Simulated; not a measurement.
# VAg3O4 (I-42m): band gap by G0W0 on LDA, part 2 of 2

How far does one-shot GW move the LDA gap of VAg3O4 (I-42m)?

LDA, then G0W0 on it, plane waves, PAW. Known limits of the many-body steps: finite bands, screening cutoff and k mesh; no spin-orbit coupling in G0W0; no spin polarisation; d shells not analysed.

So far. Step 2 (Bands along the symmetry lines): Over mesh and path the gap is 0.381 eV, from k = (-0.221, 0.221, 0.221) to k = Γ. The least direct gap found is 0.627 eV, at k = Γ.

In doubt: the elements are of a kind flagged for part-filled d or f shells, though by formal charges that shell is empty here, so the flag may not apply.

## 3. One-shot GW

G0W0 replaces the xc potential by a self-energy built once from the orbitals of the start. Levels are corrected in the window of bands that the input names, at points of the mesh.

This step: G0W0 on LDA, plane waves, PAW.

Contents of input.yaml:

```yaml
crystal:
  lattice:
    - [-2.48975, 2.48975, 4.86355]
    - [2.48975, -2.48975, 4.86355]
    - [2.48975, 2.48975, -4.86355]
  atoms:
    - { symbol: V, position: [0.0, 0.0, 0.0] }
    - { symbol: Ag, position: [0.5, 0.5, 0.0] }
    - { symbol: Ag, position: [0.25, 0.75, 0.5] }
    - { symbol: Ag, position: [0.75, 0.25, 0.5] }
    - { symbol: O, position: [0.0992531875, 0.6972164769, 0.0] }
    - { symbol: O, position: [0.3027835231, 0.3027835231, 0.4020367107] }
    - { symbol: O, position: [0.6972164769, 0.0992531875, 0.0] }
    - { symbol: O, position: [0.9007468125, 0.9007468125, 0.5979632893] }
kpoints:
  mp_grid: { grid: [6, 6, 6] }
hamiltonian:
  xc: lda
  pseudopotentials: { kind: paw, source: dft }
scf:
  occupations: { method: fixed }
gw:
  n_empty_bands: 315
  ecut_chi: 110.0
  qp_bands: [v2, c2]
  qp_kpoints: band_edges
  screening: { model: contour_deformation }
```

Launch:

```console
> dft run input.yaml --threads 4 --pin off --max-ram 138240MiB --backend cuda --events-out ev --progress --plain --runs-dir out --devices 1 --max-vram 26GiB
```

Numbers of over 12 decimals in the logs are rounded to 6 here.

What it wrote:

```text
GPUs: using 1 of 1 available (devices: 1).
[...]
GPU FFT provider: cuFFT
GPU libraries: cuBLAS 13.8.2, cuFFT 12.4.0, cuSOLVER 12.3.4
Crystal: 8 atoms, lattice volume = 120.594 Å³
Basis set: ecut = 930 eV, 7777 PW (Γ)
Bands: 57, of which v1, the nominal top of the filled ones, is band 47 counted from 1 (46 counted from 0)
Symmetry: 8 space group operations
[...]
k-points: 30 of 216 (time reversal used)
[...]
GPU buffer pool allocated for 373248 grid points (all kernels)
[...]
SCF iter   1: F=—  HF=-27491.644779 eV  |F-HF|=—  |Δ(HF+E_count)|=         —  Δρ=6.25e-2  dr2=3.45e0  ethr=3.10e-3  ⟨swp⟩=4.0  Hψ=6151  notcnv=0  defer=145
[...]
SCF iter  11: F=-27490.686853 eV  HF=-27490.686853 eV  |F-HF|=5.16e-8  |Δ(HF+E_count)|=   1.77e-8  Δρ=7.74e-6  dr2=7.82e-8  ethr=1.06e-10  ⟨swp⟩=7.6  Hψ=4782  notcnv=0
SCF 1 converged in 11 iterations: F = -27490.686853 eV  dr2 = 7.82e-8
[...]
NSCF: frozen V_eff on 30 k-points, pencils in batches of 32, up to order 228
the band table was solved once the SCF had ended and its energy, with any forces and stress, was formed, with the checks that follow a solve (6108 applications of the Hamiltonian). They found nothing against the state; the energy, forces and stress were not computed again (output.eigenvalues in the input reference)
[...]
NSCF: frozen V_eff on 30 k-points
G₀W₀ screening: q 1/30
[... further progress lines ...]
[...]
SCF converged after 11 iterations
Free energy (F): -27490.686853 eV
[...]
Internal energy: -27490.686853 eV  (E = F + TS)
E sigma→0 (E₀):  -27490.686853 eV
Fermi energy:    9.415803 eV
[...]
--- Band table (eV; the first three rows and the last of 30) ---
  k-point 0: bands = [... 43 lower, 8.2436, 8.5870, 8.5870, 9.1977, 9.8258, 11.4735, 11.9619, 13.4548, ... 6 higher]
  k-point 1: bands = [... 43 lower, 8.5609, 8.6157, 8.7273, 9.2375, 10.2962, 11.6714, 11.9755, 13.2712, ... 6 higher]
  k-point 2: bands = [... 43 lower, 8.6477, 8.8611, 8.8867, 9.0870, 11.3337, 12.1078, 12.1174, 13.3401, ... 6 higher]
  k-point 29: bands = [... 43 lower, 8.3991, 8.8895, 9.1204, 9.1204, 11.2752, 11.4757, 11.4996, 12.9974, ... 6 higher]
--- G₀W₀: contour deformation, 8 samples at zero and on the imaginary axis and 3 off it, 216 q-points, 315 empty bands' worth ---
  eigenvalues of the whole cell's RPA ε∞ on this k-mesh (on a slab, of 1 + 4πα/V) = 5.7381, 5.7381, 5.9736; static W/v taken at q = 0 is 0.172127
  bands read: the sum over 362 bands ends inside a degenerate multiplet in 2 slots, whose members it reads at an even weight; the widest, k=15: bands 362 to 363 (counted from 1) at 1/2 each
  gw.qp_kpoints: band_edges: 30 of 30 stored k-points solved, in 1 pass; an edge of the gap read off the rows below is read off those points alone
    ik  band        ε_KS         Σx   Σc(E_QP)       V_xc       Z   E_QP_lin       E_QP  E_QP is
     0    46      8.5870   -31.6705     4.7412   -26.5328  0.6987     8.1835     8.1906  root
     0    47      9.1977   -32.5056     4.8593   -27.2343  0.7108     8.7794     8.7857  root
     0    48      9.8258    -9.0795    -3.7639   -13.4931  0.7820    10.4828    10.4754  root
     0    49     11.4735   -16.2308    -6.2770   -23.9012  0.6933    12.9334    12.8669  root
     1    46      8.7273   -31.9034     4.8428   -26.6353  0.7041     8.2946     8.3019  root
     1    47      9.2375   -31.9489     4.7170   -26.8590  0.7117     8.8597     8.8646  root
     1    48     10.2962    -9.8839    -3.8956   -14.4857  0.7766    11.0113    11.0023  root
     1    49     11.6714   -16.7376    -6.2215   -24.3319  0.6859    13.1133    13.0442  root
     2    46      8.8867   -31.3864     4.5682   -26.4825  0.7029     8.5467     8.5511  root
     2    47      9.0870   -31.2610     4.7475   -26.1435  0.7102     8.7121     8.7171  root
     2    48     11.3337   -11.8401    -4.6657   -17.4503  0.7510    12.3000    12.2782  root
     2    49     12.1078   -17.7329    -6.1464   -25.2129  0.6704    13.5154    13.4413  root
     3    46      8.8826   -30.7216     4.7353   -25.6294  0.7079     8.5211     8.5256  root
     3    47      9.2719   -31.1187     4.6824   -26.0993  0.7125     8.9313     8.9349  root
     3    48     11.8110   -15.5501    -5.6548   -22.4396  0.6996    13.0987    13.0458  root
     3    49     12.2437   -18.2654    -6.0226   -25.6033  0.6652    13.6321    13.5591  root
     4    46      8.6518   -32.0350     4.7661   -26.8601  0.7011     8.2362     8.2430  root
     4    47      9.2464   -32.1150     4.7720   -26.9543  0.7120     8.8524     8.8578  root
     4    48     10.1333    -9.6526    -3.8193   -14.1547  0.7781    10.8244    10.8161  root
     4    49     11.5871   -16.5544    -6.2210   -24.1523  0.6896    13.0313    12.9640  root
     5    46      8.8857   -31.6238     4.8287   -26.3884  0.7069     8.4729     8.4792  root
     5    47      9.2386   -31.5768     4.6352   -26.5967  0.7114     8.8898     8.8938  root
     5    48     10.9406   -10.8538    -4.2320   -15.8977  0.7657    11.7658    11.7524  root
     5    49     11.8816   -17.1653    -6.1641   -24.6733  0.6787    13.2965    13.2255  root
     6    46      8.9702   -31.2651     4.7099   -26.1944  0.7078     8.6047     8.6094  root
     6    47      9.2128   -31.2572     4.7083   -26.1996  0.7118     8.8594     8.8634  root
     6    48     11.7565   -14.9138    -5.4753   -21.5757  0.7093    12.9886    12.9431  root
     6    49     12.1079   -17.6741    -6.0209   -25.0084  0.6733    13.4914    13.4212  root
     7    46      8.7951   -31.9137     4.7867   -26.7211  0.7047     8.3834     8.3894  root
     7    47      9.3213   -31.6460     4.6415   -26.6559  0.7130     8.9688     8.9728  root
     7    48     10.9232   -10.7904    -4.1567   -15.7434  0.7658    11.7309    11.7194  root
     7    49     11.8099   -17.0947    -6.1474   -24.5881  0.6820    13.2252    13.1559  root
     8    46      9.0322   -31.6137     4.7759   -26.4564  0.7093     8.6454     8.6508  root
     8    47      9.2436   -31.3971     4.6034   -26.4608  0.7114     8.9071     8.9108  root
     8    48     11.6207   -14.4559    -5.3071   -20.9048  0.7192    12.8009    12.7624  root
     8    49     11.9328   -16.9684    -6.0182   -24.2952  0.6816    13.3076    13.2414  root
     9    46      9.0437   -31.5103     4.6888   -26.4582  0.7087     8.6756     8.6805  root
     9    47      9.1873   -31.4821     4.7402   -26.3826  0.7116     8.8238     8.8281  root
     9    48     11.8860   -16.4791    -5.8315   -23.5813  0.6888    13.2160    13.1567  root
     9    49     11.9824   -17.3319    -5.9904   -24.6388  0.6802    13.3666    13.2989  root
[...]
27    46      8.7976   -32.5001     4.9758   -27.0784  0.7059     8.3439     8.3518  root
    27    47      9.3295   -31.5295     4.6221   -26.5711  0.7129     8.9896     8.9933  root
    27    48     11.5913   -16.2355    -5.8231   -23.3495  0.7007    12.9371    12.8822  root
    27    49     11.6742   -15.9599    -5.8395   -23.0710  0.6986    13.0000    12.9458  root
    28    46      9.1007   -31.7887     4.7817   -26.6370  0.7105     8.7258     8.7306  root
    28    47      9.1188   -31.5333     4.7038   -26.4619  0.7094     8.7461     8.7512  root
    28    48     11.5251   -15.3005    -5.4828   -21.9764  0.7124    12.7601    12.7182  root
    28    49     11.6145   -16.7851    -6.0524   -24.1895  0.6919    13.0303    12.9664  root
    29    46      9.1204   -31.8921     4.8032   -26.7139  0.7111     8.7407     8.7454  root
    29    47      9.1204   -31.8921     4.8032   -26.7139  0.7111     8.7407     8.7454  root
    29    48     11.2752   -14.6759    -5.0072   -20.7575  0.7277    12.3780    12.3495  root
    29    49     11.4757   -16.3940    -6.2275   -24.0112  0.6945    12.9316    12.8654  root
```

Elapsed: 5.3 min, on 1 × NVIDIA H100 80GB HBM3 (shared by 3 runs) with 4 threads of AMD EPYC 7R13 (Zen 3), shared host; peak memory 3.6 GiB.

Numbers from this step:

- bands summed: 362
- RPA ε∞ on this mesh (eigenvalues): 5.738, 5.738, 5.974
- plane waves in the screening matrix: 317
- q-points in the mesh: 216
- G0W0 gap over the corrected points: 1.390 eV
- k of the valence top: 0.1667, -0.3333, 0.3333
- k of the conduction bottom: 0, 0, 0
- starting gap on the mesh: 0.4100 eV
- Z at the valence top: 0.7141
- Z at the conduction bottom: 0.7820
- least direct G0W0 gap over the corrected points: 1.690 eV

Over all 30 irreducible mesh points the G0W0 gap is 1.390 eV, from k = (0.167, -0.333, 0.333) to k = Γ. The LDA gap of this run on the mesh is 0.410 eV. The two states that bound the G0W0 gap lie that far apart at the start, so the correction of the gap is 1.390 − 0.410 = +0.980 eV. The start of this run differs from the step before in files (soft_1 PAW and hard PAW) and plane-wave cutoff (420 eV and 930 eV).

Labels follow the order of the start: v1 is the top filled band, c1 the lowest empty one; levels that stay degenerate share a row, the window can cut a multiplet, doubted levels are not marked in this list, bands outside the window were not corrected, and the list may be a part of the corrected levels. Levels before and after the correction, in eV, zero at the valence-band top of each column:

```tsv
	conduction bottom	valence top
Kohn-Sham	0.41	0.00
G0W0	1.39	0.00
```

```tsv
	level	occupation	energy (eV)
Kohn-Sham	Γ v2	2	-0.829
Kohn-Sham	Γ v1	2	-0.218
Kohn-Sham	Γ c1	0	0.410
Kohn-Sham	Γ c2	0	2.058
Kohn-Sham	(0.167 -0.333 0.333) v2	2	-0.651
Kohn-Sham	(0.167 -0.333 0.333) v1	2	0.000
Kohn-Sham	(0.167 -0.333 0.333) c1	0	1.989
Kohn-Sham	(0.167 -0.333 0.333) c2	0	2.443
G0W0	Γ v2	2	-0.894
G0W0	Γ v1	2	-0.299
G0W0	Γ c1	0	1.390
G0W0	Γ c2	0	3.782
G0W0	(0.167 -0.333 0.333) v2	2	-0.753
G0W0	(0.167 -0.333 0.333) v1	2	0.000
G0W0	(0.167 -0.333 0.333) c1	0	3.365
G0W0	(0.167 -0.333 0.333) c2	0	4.101
```

The parts of the quasiparticle energy for the two states that bound the G0W0 gap, in eV on the run's own scale (QP = start + Σx + Σc − Vxc, with Σc at the quasiparticle energy):

```tsv
edge	k	band	start	Σx	Σc	Vxc	Z	QP
valence top	(0.167, -0.333, 0.333)	47	9.416	−31.602	4.624	−26.648	0.714	9.085
conduction bottom	Γ	48	9.826	−9.079	−3.764	−13.493	0.782	10.475
```

## 4. Spin-orbit coupling in LDA

This run has two-component orbitals with spin-orbit coupling.

This step: DFT, LDA with spin-orbit coupling, plane waves, PAW; PAW set soft_1.

Changes to input.yaml since step 3:

```diff
@@ -16,12 +16,28 @@
   mp_grid: { grid: [6, 6, 6] }
+  band_path:
+    path:
+      - [0.0, 0.0, 0.0]
+      - [0.0, 0.0, 0.5]
+      - [0.25, 0.25, 0.25]
+      - [0.0, 0.5, 0.0]
+      - [0.5, 0.5, -0.5]
+      - [0.3155156, 0.6844844, -0.3155156]
+      - [-0.3155156, 0.3155156, 0.3155156]
+      - [-0.1310312, 0.1310312, 0.5]
+      - [-0.22086092, 0.22086092, 0.22086092]
+    npoints: 1
 hamiltonian:
   xc: lda
-  pseudopotentials: { kind: paw, source: dft }
+  pseudopotentials: { kind: paw_fr, paw: { folder: soft_1 }, xc_functional: pbe }
 scf:
-  occupations: { method: fixed }
-gw:
-  n_empty_bands: 315
-  ecut_chi: 110.0
-  qp_bands: [v2, c2]
-  qp_kpoints: band_edges
-  screening: { model: contour_deformation }
+  occupations: { method: fermi_dirac, width: 0.02 }
+  n_extra_bands: 12
+magnetization:
+  noncollinear: true
+  spin_orbit: true
+output:
+  eigenvalues: true
+  write_density: true
+  write_potential: true
+  elf: true
+  volumetric_format: npy
```

What it wrote:

```text
[...]
GPUs: using 1 of 1 available (devices: 1).
[...]
non-collinear run that drives no moment, with spin-orbit: no starting moment large enough to seed its density (crystal.atoms[].spin), no starting occupations that ask for one, no magnetisation constraint and no magnetic field, so the semilocal B_xc is pinned to zero
[...]
GPU FFT provider: cuFFT
GPU libraries: cuBLAS 13.8.2, cuFFT 12.4.0, cuSOLVER 12.3.4
Crystal: 8 atoms, lattice volume = 120.594 Å³
Basis set: ecut = 420 eV, 2373 PW (Γ)
Bands: 106, of which v1, the nominal top of the filled ones, is band 94 counted from 1 (93 counted from 0)
Symmetry: 8 space group operations + 8 with time reversal
[...]
k-points: 30 of 216 (time reversal used)
Projection manifold: j_resolved (fully-relativistic pseudo-atomic orbitals)
[...]
GPU buffer pool allocated for 91125 grid points (all kernels)
[...]
SCF iter   1: F=—  HF=-27461.712076 eV  |F-HF|=—  |Δ(HF+E_count)|=         —  Δρ=6.60e-2  dr2=4.22e0  dr2_m=0.00e0 (ungated)  ethr=3.10e-3  |M|=0.00e0 ∫|m|=0.00e0 μB  |m|>n=0.0e0 m-floor=0.0e0 τ_xc=0.0e0  β_m=0.30  ⟨swp⟩=6.0  Hψ=14317  notcnv=0
[...]
spin=Noncollinear: Resta preconditioning applied to the charge; magnetization (m_x, m_y, m_z) channels mix plain (no charge-response kernel on spin).
SCF iter   2: F=—  HF=-27460.928992 eV  |F-HF|=—  |Δ(HF+E_count)|=   7.83e-1  Δρ=3.23e-2  dr2=9.60e-1  dr2_m=0.00e0 (ungated)  ethr=3.10e-3  |M|=0.00e0 ∫|m|=0.00e0 μB  |m|>n=0.0e0 m-floor=0.0e0 τ_xc=0.0e0  β_m=0.39  ⟨swp⟩=2.9  Hψ=5448  notcnv=0  defer=176
[...]
SCF iter  11: F=-27460.785909 eV  HF=-27460.785909 eV  |F-HF|=4.86e-8  |Δ(HF+E_count)|=   1.01e-7  Δρ=7.90e-6  dr2=8.77e-8  dr2_m=0.00e0 (ungated)  ethr=1.06e-10  |M|=0.00e0 ∫|m|=0.00e0 μB  |m|>n=0.0e0 m-floor=0.0e0 τ_xc=0.0e0  ⟨swp⟩=6.7  Hψ=11762  notcnv=0
SCF 1 converged in 11 iterations: F = -27460.785909 eV  dr2 = 8.77e-8
[...]
concurrent solve slots: 3 of 4 are kept, ahead of what memory takes: no pass of the eigensolver takes more rounds on 3
[...]
SCF converged after 11 iterations
Magnetization: |M| = 0.0000 μB,  M = (+0.0000, +0.0000, +0.0000) μB
Absolute magnetization: 0.0000 μB (∫|m|)
  site 0: m = (+0.0000, +0.0000, +0.0000) μB, |m| = 0.0000 μB  (R = 0.71 Å)
  site 1: m = (+0.0000, +0.0000, +0.0000) μB, |m| = 0.0000 μB  (R = 0.96 Å)
  site 2: m = (+0.0000, +0.0000, +0.0000) μB, |m| = 0.0000 μB  (R = 0.95 Å)
  site 3: m = (+0.0000, +0.0000, +0.0000) μB, |m| = 0.0000 μB  (R = 0.95 Å)
  site 4: m = (+0.0000, +0.0000, +0.0000) μB, |m| = 0.0000 μB  (R = 0.71 Å)
  site 5: m = (+0.0000, +0.0000, +0.0000) μB, |m| = 0.0000 μB  (R = 0.71 Å)
  site 6: m = (+0.0000, +0.0000, +0.0000) μB, |m| = 0.0000 μB  (R = 0.71 Å)
  site 7: m = (+0.0000, +0.0000, +0.0000) μB, |m| = 0.0000 μB  (R = 0.71 Å)
Free energy (F): -27460.785909 eV
[...]
Internal energy: -27460.785908 eV  (E = F + TS)
E sigma→0 (E₀):  -27460.785908 eV
Entropy (-TS):   -0.000001 eV (-0.000 meV/atom)
Fermi energy:    8.865015 eV
[...]
--- Band table (eV; the first three rows and the last of 30) ---
  k-point 0: bands = [... 90 lower, 7.8895, 7.8895, 8.4389, 8.4389, 9.0314, 9.0314, 10.6872, 10.6872, ... 8 higher]
  k-point 1: bands = [... 90 lower, 7.9853, 8.0155, 8.4430, 8.5060, 9.4982, 9.5061, 10.8831, 10.8854, ... 8 higher]
  k-point 2: bands = [... 90 lower, 8.0808, 8.1758, 8.3255, 8.3632, 10.5348, 10.5468, 11.3144, 11.3192, ... 8 higher]
  k-point 29: bands = [... 90 lower, 8.2861, 8.2861, 8.4131, 8.4131, 10.4863, 10.4863, 10.6847, 10.6847, ... 8 higher]
```

It took 8.3 s on 1 × NVIDIA H100 80GB HBM3 (shared by 3 runs) with 4 threads; peak memory 1.3 GiB.

Numbers from this step:

```yaml
gap: 0.3491 eV
valence_top_at: k = (-0.221, 0.221, 0.221)
conduction_bottom_at: Γ
least_direct_gap: 0.5925 eV
```

Over mesh and listed points the gap is 0.349 eV, from k = (-0.221, 0.221, 0.221) to k = Γ. The least direct gap found is 0.593 eV, at k = Γ. LDA+SOC against LDA: 0.349 − 0.381 = −0.032 eV, with the same mesh, set of files (read in its fully relativistic form for the spin-orbit run) and cutoff, and both edges at the same k points. The spin-orbit run sees mesh and listed points alone, so its gap is an upper bound: the coupling can move an edge off these points, the more so as this crystal has no centre of inversion, and the change over the zone, its sign included where it is small, is not known.

## 5. The runs together

Each gap is the least one over the points named; times are wall times on shared hosts, not benchmarks. A G0W0 time includes the run's own self-consistent start. Runs with listed points see these and the mesh alone, so an edge that moves elsewhere is missed.

```tsv
level	mesh	files, cutoff	bands summed, screening	points	gap (eV)	valence top	conduction bottom	least direct gap (eV)	time
LDA	6×6×6	soft_1 PAW, 420 eV	-	mesh and path	0.381	(-0.221, 0.221, 0.221)	Γ	0.627	5.6 s
LDA+SOC	6×6×6	soft_1 PAW, 420 eV	-	mesh and listed points	0.349	(-0.221, 0.221, 0.221)	Γ	0.593	8.3 s
G0W0@LDA	6×6×6	hard PAW, 930 eV	362, 110 eV	all 30 irreducible mesh points	1.390	(0.167, -0.333, 0.333)	Γ	1.690	5.3 min
```

## 6. Summary of results

```json
{
 "LDA gap over mesh and path": "0.381 eV, from k = (-0.221, 0.221, 0.221) to k = Γ",
 "G0W0@LDA gap over all 30 irreducible mesh points": "1.390 eV, from k = (0.167, -0.333, 0.333) to k = Γ",
 "LDA+SOC gap over mesh and listed points": "0.349 eV",
 "GW settings": "6×6×6 mesh, 315 empty bands, screening to 110 eV, hard PAW files",
 "known limits": "finite bands, screening cutoff and k mesh; no spin-orbit coupling in G0W0; no spin polarisation; d shells not analysed"
}
```

In words: Over all 30 irreducible mesh points the G0W0 gap is 1.390 eV, from k = (0.167, -0.333, 0.333) to k = Γ. The LDA gap of this run on the mesh is 0.410 eV. The two states that bound the G0W0 gap lie that far apart at the start, so the correction of the gap is 1.390 − 0.410 = +0.980 eV. The valence state moves by 9.085 − 9.416 = −0.331 eV and the conduction state by 10.475 − 9.826 = +0.649 eV, on the run's own scale; how far single levels stand from their limit in bands is not shown. Over mesh and path, LDA puts the valence top at k = (-0.221, 0.221, 0.221), where no G0W0 correction was computed. The G0W0 gap over the whole zone is therefore not known from this run; at its settings it can only be equal to or under the 1.390 eV found, and no correction is carried over from another point. For the start itself the gap is 0.381 eV over mesh and path and 0.410 eV on the mesh of the G0W0 run, in runs that differ in files (soft_1 PAW and hard PAW) and plane-wave cutoff (420 eV and 930 eV). No second run with other bands and screening cutoff is shown, so the distance to the basis limit is not known. LDA+SOC against LDA: 0.349 − 0.381 = −0.032 eV, with the same mesh, set of files (read in its fully relativistic form for the spin-orbit run) and cutoff, and both edges at the same k points. The spin-orbit run sees mesh and listed points alone, so its gap is an upper bound: the coupling can move an edge off these points, the more so as this crystal has no centre of inversion, and the change over the zone, its sign included where it is small, is not known. What spin-orbit coupling does to the G0W0 levels was not computed, so no sum with the G0W0 gap is formed. The G0W0 runs are scalar-relativistic. The runs have no spin polarisation, and the cell holds V; whether a magnetic state lies lower is not shown here. One-shot GW is known to converge slowly in bands for compounds with shallow d shells. The cell holds Ag; the filling of the d shell and its place against the gap were not analysed here. Where d states form a band edge, one-shot GW is known to depend on its start; the orbital character of the edges was not analysed here. No pair of G0W0 runs that differ in the mesh alone is shown (6×6×6 is a supercell whose nearest images lie 30 Å apart), so the error from the mesh is not known here. G0W0 is shown with one set of atomic data (hard PAW), so the error from the files is not known here. Failed or unusable runs on LDA in this series, left out of the table: G0W0@LDA (8×8×8 mesh, hard PAW files, 930 eV, 315 empty bands) reached its time limit after 16 min.

[Paths, hosts, dates, memory and timing lines, banners, echoed tables and standing remarks are left out of the program output.]

[Logs are printed without paths, hosts, clocks, repeated set-up lines and the standing remarks that a program may print on its own settings, such as how far it seeks lower states.]

[Runs of the session that timed out or met a known fault of the program may be left out.]

[Cells called generated may have been cut or substituted from an entry of the Crystallography Open Database or the Materials Project.]

[Hosts, paths, dates, database ids (printed as entryN), source tags and the programs' standing remarks are cut or masked in the printed files.]

[Where an RPA ε∞ is given, it is that of the G0W0 mesh and is not shown converged in it. Names of k-points follow the symmetry that the program found, which can be lower than the space group named. Band edges on a path are those of the sampled points; other points can move an edge, and change direct to indirect where valleys lie close.]

[Hybrid gaps are those of their k-mesh and are not shown converged in it.]
